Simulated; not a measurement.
# Bands by layer and vacuum level of monolayer T-CdBr2, part 3 of 3

How far below the vacuum do the levels of monolayer T-CdBr2 lie, and where along the normal do they sit?

DFT, PBEsol, plane-wave PAW, default files, scalar-relativistic (the session's first sound run).

So far, gap on the k-mesh (eV): step 2 (relaxing the atoms) 3.31; step 3 (layer-resolved bands, DOS and potential) 3.31.

## 4. With spin–orbit coupling

This step: DFT, PBEsol, plane-wave PAW, default files, with spin-orbit coupling.

Spin–orbit coupling splits and shifts levels of heavy atoms, so the bands are solved again with spinors.

Input file input.yaml:

```yaml
crystal:
  lattice:
    - [4.01849903, 0.0, 0.0]
    - [-2.009249515, 3.480122245, 0.0]
    - [0.0, 0.0, 18.1276609276]
  atoms:
    - { symbol: Br, position: [0.0, 0.0, 0.5841349859] }
    - { symbol: Cd, position: [0.3333333333, 0.6666666667, 0.5] }
    - { symbol: Br, position: [0.6666666667, 0.3333333333, 0.4158650141] }
kpoints:
  mp_grid: { grid: [6, 6, 1] }
  band_path:
    path:
      - [0.3333333333333, 0.3333333333333, 0.0]
      - [0.0, 0.0, 0.0]
      - [0.5, 0.0, 0.0]
      - [0.3333333333333, 0.3333333333333, 0.0]
    npoints: 20
scf:
  occupations: { method: fermi_dirac, width: 0.02 }
  n_extra_bands: 16
hamiltonian:
  xc: pbesol
  pseudopotentials: { kind: paw_fr }
output:
  forces: true
  write_potential: true
  volumetric_format: []
  fatbands: true
magnetization:
  noncollinear: true
  spin_orbit: true
```

On the command line:

```console
$ dft run input.yaml --threads 2 --pin off --max-ram 4096MiB --backend cpu --events-out ev --progress --plain --runs-dir out
```

Numbers of over 12 decimals in the logs are rounded to 6 here.

Output:

```text
[...]
non-collinear run that drives no moment, with spin-orbit: no starting moment large enough to seed its density (crystal.atoms[].spin), no starting occupations that ask for one, no magnetisation constraint and no magnetic field, so the semilocal B_xc is pinned to zero
Crystal: 3 atoms, lattice volume = 253.513 Å³
Basis set: ecut = 420 eV, 4945 PW (Γ), exchange–correlation on 54×54×250 points (8 copies of the dense FFT grid, shifted against one another)
Bands: 50, of which v1, the nominal top of the filled ones, is band 34 counted from 1 (33 counted from 0)
Symmetry: 12 space group operations + 12 with time reversal
[...]
k-points: 7 of 36
Projection manifold: j_resolved (fully-relativistic pseudo-atomic orbitals)
[...]
SCF iter   1: F=—  HF=-13663.355769 eV  |F-HF|=—  |Δ(HF+E_count)|=         —  Δρ=1.53e-2  dr2=1.48e0  dr2_m=0.00e0 (ungated)  ethr=3.10e-3  |M|=0.00e0 ∫|m|=0.00e0 μB  |m|>n=0.0e0 m-floor=0.0e0 τ_xc=0.0e0  β_m=0.30  ⟨swp⟩=10.0  Hψ=1044  notcnv=0  defer=16
[...]
spin=Noncollinear: Resta preconditioning applied to the charge; magnetization (m_x, m_y, m_z) channels mix plain (no charge-response kernel on spin).
SCF iter   2: F=—  HF=-13662.997186 eV  |F-HF|=—  |Δ(HF+E_count)|=   3.59e-1  Δρ=8.48e-3  dr2=2.83e-1  dr2_m=0.00e0 (ungated)  ethr=3.10e-3  |M|=0.00e0 ∫|m|=0.00e0 μB  |m|>n=0.0e0 m-floor=0.0e0 τ_xc=0.0e0  β_m=0.40  ⟨swp⟩=3.7  Hψ=294  notcnv=0  defer=68
[...]
SCF iter   7: F=-13662.905497 eV  HF=-13662.905497 eV  |F-HF|=7.81e-9  |Δ(HF+E_count)|=   6.35e-8  Δρ=2.93e-6  dr2=2.67e-8  dr2_m=0.00e0 (ungated)  ethr=2.94e-10  |M|=0.00e0 ∫|m|=0.00e0 μB  |m|>n=0.0e0 m-floor=0.0e0 τ_xc=0.0e0  ⟨swp⟩=21.7  Hψ=1648  notcnv=0
SCF 1 converged in 7 iterations: F = -13662.905497 eV  dr2 = 2.67e-8
[...]
SCF converged after 7 iterations
Magnetization: |M| = 0.0000 μB,  M = (+0.0000, +0.0000, +0.0000) μB
Absolute magnetization: 0.0000 μB (∫|m|)
  site 0: m = (+0.0000, +0.0000, +0.0000) μB, |m| = 0.0000 μB  (R = 1.15 Å)
  site 1: m = (+0.0000, +0.0000, +0.0000) μB, |m| = 0.0000 μB  (R = 1.15 Å)
  site 2: m = (+0.0000, +0.0000, +0.0000) μB, |m| = 0.0000 μB  (R = 1.15 Å)
Free energy (F): -13662.905497 eV
[...]
Internal energy: -13662.905497 eV  (E = F + TS)
E sigma→0 (E₀):  -13662.905497 eV
Fermi energy:    -1.672577 eV
[...]
--- Forces (eV/Å), atoms counted from 1 ---
  atom   1  Br     0.00000000     0.00000000     0.02033696
  atom   2  Cd     0.00000000     0.00000000     0.00000000
  atom   3  Br     0.00000000    -0.00000000    -0.02033696
  max |Σ_I F_I| component: 3.37e-29 eV/Å
--- Band table (eV; the first three rows and the last of 7) ---
  k-point 0: bands = [... 30 lower, -3.5691, -3.5691, -3.2524, -3.2524, -0.0931, -0.0931, 1.8155, 1.8155, ... 12 higher]
  k-point 1: bands = [... 30 lower, -3.8686, -3.8686, -3.3823, -3.3823, 0.5836, 0.5836, 2.6158, 2.6158, ... 12 higher]
  k-point 2: bands = [... 30 lower, -3.7755, -3.7755, -3.3987, -3.3987, 0.7312, 0.7312, 2.7247, 2.7247, ... 12 higher]
  k-point 6: bands = [... 30 lower, -3.7937, -3.7937, -3.6929, -3.6929, 1.1227, 1.1227, 4.1747, 4.1747, ... 12 higher]
```

Wall time 2.4 min (2 threads of Arm Neoverse V1, shared host); peak memory 1.1 GiB; 4.7 min of CPU time.

Numbers from this step:

* free energy: -13662.9055 eV
* Fermi energy: -1.673 eV
* gap on the k-mesh: 3.159 eV
* gap on the path: 3.159 eV
* least direct gap on the path: 3.159 eV
* valence top on path: 0 eV
* ionisation potential, upper face: 7.102 eV
* upper vacuum level less the lowest empty level (Kohn–Sham affinity): 3.943 eV
* ionisation potential, lower face: 7.102 eV

Electronic bands along the path, in eV, zero at the valence-band maximum; v1 is the highest filled band, c1 the lowest empty one:

| point | v4 | v3 | v2 | v1 |
| --- | --- | --- | --- | --- |
| K | -0.54 | -0.54 | -0.44 | -0.44 |
| halfway | -0.55 | -0.55 | -0.32 | -0.32 |
| Γ | -0.32 | -0.32 | 0.00 | 0.00 |
| halfway | -0.58 | -0.58 | -0.14 | -0.14 |
| M | -0.48 | -0.48 | -0.14 | -0.14 |
| halfway | -0.56 | -0.56 | -0.31 | -0.31 |
| K | -0.54 | -0.54 | -0.44 | -0.44 |

The two runs compared:

| quantity | this run | base run | difference |
| --- | --- | --- | --- |
| ionisation potential, upper face (eV) | 7.1022 | 7.2627 | -0.160 |
| upper vacuum level less the lowest empty level (Kohn–Sham affinity) (eV) | 3.9429 | 3.9512 | -0.00830 |
| gap on the k-mesh (eV) | 3.1593 | 3.3115 | -0.152 |

The two runs differ clearly in the gap on the k-mesh: 3.16 eV against 3.31 eV.

## 5. Spin texture

Spinor states on a small grid round the zone centre. With an inversion centre and no moments every level is a pair of opposite spins, so no net spin is expected.

input.yaml, the sections that differ from step 4:

```yaml
kpoints:
  mp_grid: { grid: [6, 6, 1] }
  band_path:
    path:
      - [-0.0959346, -0.0351145, 0.0]
      - [-0.0719509, -0.0471063, 0.0]
      - [-0.0479673, -0.0590981, 0.0]
      - [-0.0239836, -0.07109, 0.0]
      - [0.0, -0.0830818, 0.0]
      - [0.0239836, -0.0950736, 0.0]
      # [... 73 more points ...]
      - [0.0719509, 0.0471063, 0.0]
      - [0.0959346, 0.0351145, 0.0]
    npoints: 1
# crystal, scf, hamiltonian, output, magnetization: as in step 4
```

Output:

```text
[...]
Crystal: 3 atoms, lattice volume = 253.513 Å³
Basis set: ecut = 420 eV, 4945 PW (Γ), exchange–correlation on 54×54×250 points (8 copies of the dense FFT grid, shifted against one another)
Bands: 50, of which v1, the nominal top of the filled ones, is band 34 counted from 1 (33 counted from 0)
Symmetry: 12 space group operations + 12 with time reversal
[...]
k-points: 7 of 36
Projection manifold: j_resolved (fully-relativistic pseudo-atomic orbitals)
[...]
SCF iter   1: F=—  HF=-13663.355769 eV  |F-HF|=—  |Δ(HF+E_count)|=         —  Δρ=1.53e-2  dr2=1.48e0  dr2_m=0.00e0 (ungated)  ethr=3.10e-3  |M|=0.00e0 ∫|m|=0.00e0 μB  |m|>n=0.0e0 m-floor=0.0e0 τ_xc=0.0e0  β_m=0.30  ⟨swp⟩=10.0  Hψ=1044  notcnv=0  defer=16
[...]
SCF iter   7: F=-13662.905497 eV  HF=-13662.905497 eV  |F-HF|=7.81e-9  |Δ(HF+E_count)|=   6.35e-8  Δρ=2.93e-6  dr2=2.67e-8  dr2_m=0.00e0 (ungated)  ethr=2.94e-10  |M|=0.00e0 ∫|m|=0.00e0 μB  |m|>n=0.0e0 m-floor=0.0e0 τ_xc=0.0e0  ⟨swp⟩=21.7  Hψ=1648  notcnv=0
SCF 1 converged in 7 iterations: F = -13662.905497 eV  dr2 = 2.67e-8
[...]
SCF converged after 7 iterations
Magnetization: |M| = 0.0000 μB,  M = (+0.0000, +0.0000, +0.0000) μB
Absolute magnetization: 0.0000 μB (∫|m|)
  site 0: m = (+0.0000, +0.0000, +0.0000) μB, |m| = 0.0000 μB  (R = 1.15 Å)
  site 1: m = (+0.0000, +0.0000, +0.0000) μB, |m| = 0.0000 μB  (R = 1.15 Å)
  site 2: m = (+0.0000, +0.0000, +0.0000) μB, |m| = 0.0000 μB  (R = 1.15 Å)
Free energy (F): -13662.905497 eV
[...]
Internal energy: -13662.905497 eV  (E = F + TS)
E sigma→0 (E₀):  -13662.905497 eV
Fermi energy:    -1.672577 eV
[...]
--- Forces (eV/Å), atoms counted from 1 ---
  atom   1  Br     0.00000000     0.00000000     0.02033696
  atom   2  Cd     0.00000000     0.00000000     0.00000000
  atom   3  Br     0.00000000    -0.00000000    -0.02033696
  max |Σ_I F_I| component: 3.37e-29 eV/Å
--- Band table (eV; the first three rows and the last of 7) ---
  k-point 0: bands = [... 30 lower, -3.5691, -3.5691, -3.2524, -3.2524, -0.0931, -0.0931, 1.8155, 1.8155, ... 12 higher]
  k-point 1: bands = [... 30 lower, -3.8686, -3.8686, -3.3823, -3.3823, 0.5836, 0.5836, 2.6158, 2.6158, ... 12 higher]
  k-point 2: bands = [... 30 lower, -3.7755, -3.7755, -3.3987, -3.3987, 0.7312, 0.7312, 2.7247, 2.7247, ... 12 higher]
  k-point 6: bands = [... 30 lower, -3.7937, -3.7937, -3.6929, -3.6929, 1.1227, 1.1227, 4.1747, 4.1747, ... 12 higher]
```

The job ended after 3 min (2 threads; peak memory 1.2 GiB; 6 min of CPU time).

The spin that the program lists for each member of a degenerate pair is arbitrary, and the pair's sum vanishes, so no texture is drawn.

## 6. Other settings

This step: DFT, PBEsol, plane-wave PAW, default files, scalar-relativistic; changed: scf.convergence.dr2_threshold = 1e-05.

Other settings are tried.

Input file input.yaml:

```yaml
crystal:
  lattice:
    - [4.01849903, 0.0, 0.0]
    - [-2.009249515, 3.480122245, 0.0]
    - [0.0, 0.0, 18.1276609276]
  atoms:
    - { symbol: Br, position: [0.0, 0.0, 0.5841349859] }
    - { symbol: Cd, position: [0.3333333333, 0.6666666667, 0.5] }
    - { symbol: Br, position: [0.6666666667, 0.3333333333, 0.4158650141] }
kpoints:
  mp_grid: { grid: [6, 6, 1] }
scf:
  occupations: { method: fermi_dirac, width: 0.02 }
  n_extra_bands: 8
  convergence: { dr2_threshold: 1.0e-05 }
hamiltonian:
  xc: pbesol
  pseudopotentials: { kind: paw }
output:
  forces: true
  write_potential: true
  volumetric_format: []
  dos:
    projected: true
    de: 0.05
    e_range: [-30, 12]
    method: { smearing: { sigma: 0.12, scheme: gaussian } }
```

Output:

```text
Warning: scf.convergence.dr2_threshold = 1e-5 eV is looser than this run's default, which is 1e-7 eV or tighter. The error in the forces grows as the threshold's square root, so leave the key out unless less accurate forces are enough
[...]
Crystal: 3 atoms, lattice volume = 253.513 Å³
Basis set: ecut = 420 eV, 4945 PW (Γ), exchange–correlation on 54×54×250 points (8 copies of the dense FFT grid, shifted against one another)
Bands: 25, of which v1, the nominal top of the filled ones, is band 17 counted from 1 (16 counted from 0)
Symmetry: 12 space group operations
[...]
k-points: 7 of 36
[...]
SCF iter   1: F=—  HF=-13659.563595 eV  |F-HF|=—  |Δ(HF+E_count)|=         —  Δρ=2.17e-3  dr2=1.38e-2  ethr=1.77e-3  ⟨swp⟩=10.7  Hψ=1133  notcnv=0
[...]
SCF iter   6: F=-13659.560045 eV  HF=-13659.560045 eV  |F-HF|=6.08e-8  |Δ(HF+E_count)|=   4.63e-7  Δρ=4.55e-6  dr2=4.22e-8  ethr=1.57e-9  ⟨swp⟩=15.9  Hψ=1513  notcnv=0
SCF 1 converged in 6 iterations: F = -13659.560045 eV  dr2 = 4.22e-8
[...]
SCF converged after 6 iterations
Free energy (F): -13659.560045 eV
[...]
Internal energy: -13659.560045 eV  (E = F + TS)
E sigma→0 (E₀):  -13659.560045 eV
Fermi energy:    -1.738140 eV
[...]
--- Forces (eV/Å), atoms counted from 1 ---
  atom   1  Br     0.00000000     0.00000000     0.01996156
  atom   2  Cd     0.00000000     0.00000000     0.00000000
  atom   3  Br    -0.00000000    -0.00000000    -0.01996156
  max |Σ_I F_I| component: 0.00e0 eV/Å
--- Band table (eV; the first three rows and the last of 7) ---
  k-point 0: bands = [... 13 lower, -3.8538, -3.8538, -3.4118, -3.4118, -0.1003, 1.8236, 3.5899, 3.6499, ... 4 higher]
  k-point 1: bands = [... 13 lower, -4.1236, -4.0042, -3.9188, -3.4220, 0.5770, 2.6278, 3.5276, 3.9082, ... 4 higher]
  k-point 2: bands = [... 13 lower, -4.6282, -4.5949, -3.7167, -3.4697, 0.7257, 2.7311, 4.4705, 4.6600, ... 4 higher]
  k-point 6: bands = [... 13 lower, -5.5900, -5.2197, -3.7560, -3.7560, 1.1193, 4.2310, 4.2310, 5.5906, ... 4 higher]
```

Run time: 2.5 s. Hardware: 2 threads; peak memory 0.43 GiB.

Residual by cycle:

cycle, log10 residual and a bar from the least value:
```
        1       -1.9 ##############################
        2       -3.0 ########################
        3       -4.0 ###################
        4       -4.8 ##############
        5       -6.3 ######
        6       -7.4
```

The setting was moved on purpose (scf.convergence.dr2_threshold = 1e-05), yet the run converged, and its energy lies within 1 meV an atom of the base run's, at the same geometry.

Side by side:

| quantity | this run | sound run | difference |
| --- | --- | --- | --- |
| free energy (eV) | -13659.56 | -13659.56 | -3.8e-10 |
| energy at zero smearing (eV) | -13659.56 | -13659.56 | -3.8e-10 |
| Fermi energy (eV) | -1.7381 | -1.7381 | 1.5e-6 |
| gap on the k-mesh (eV) | 3.3115 | 3.3115 | 1.2e-6 |

## 7. Results

```
ionisation potential          : 7.26 eV
electron affinity (Kohn–Sham) : 3.95 eV
```

In words: The valence top of monolayer T-CdBr2 lies 7.26 eV below the vacuum and the lowest empty level 3.95 eV without spin–orbit coupling (7.10 and 3.94 eV with it). The gap on the path is nearly direct (the least direct gap, at Γ, is within 0.03 eV). At 1486.7 eV the valence spectrum has its highest listed peak within 13 eV at 6.6 eV (Cd 4d). The shell named is the one with most of the intensity, cross sections included, not always the one with most states there. In the main run, from 1486.7 eV towards hard X-rays the Br 4s share grows by 26 points, as its cross section falls more slowly with photon energy than those of the shells it gains on. With spin-orbit coupling on, the ionisation potential moves from 7.26 to 7.10 eV. The structure comes from a computed Materials Project entry, not from a measurement. The in-plane lattice is the parent's, not this functional's own, and band edges are sensitive to such strain. Semilocal functionals put filled localised shells such as Cd 4d too near the top of the filled states. The affinity uses the Kohn–Sham gap, which is too small, so the true affinity is lower and the true ionisation potential usually higher.

[Logs are printed without paths, hosts, clocks, repeated set-up lines and the standing remarks that a program may print on its own settings, such as how far it seeks lower states.]

[Hosts, paths, dates, database ids (printed as entryN), source tags and the programs' standing remarks are cut or masked in the printed files.]

[Maps of the electrostatic potential energy from the program leave out the sawtooth potential of an applied field or a dipole correction, so their vacuum need not be flat; work functions include it.]
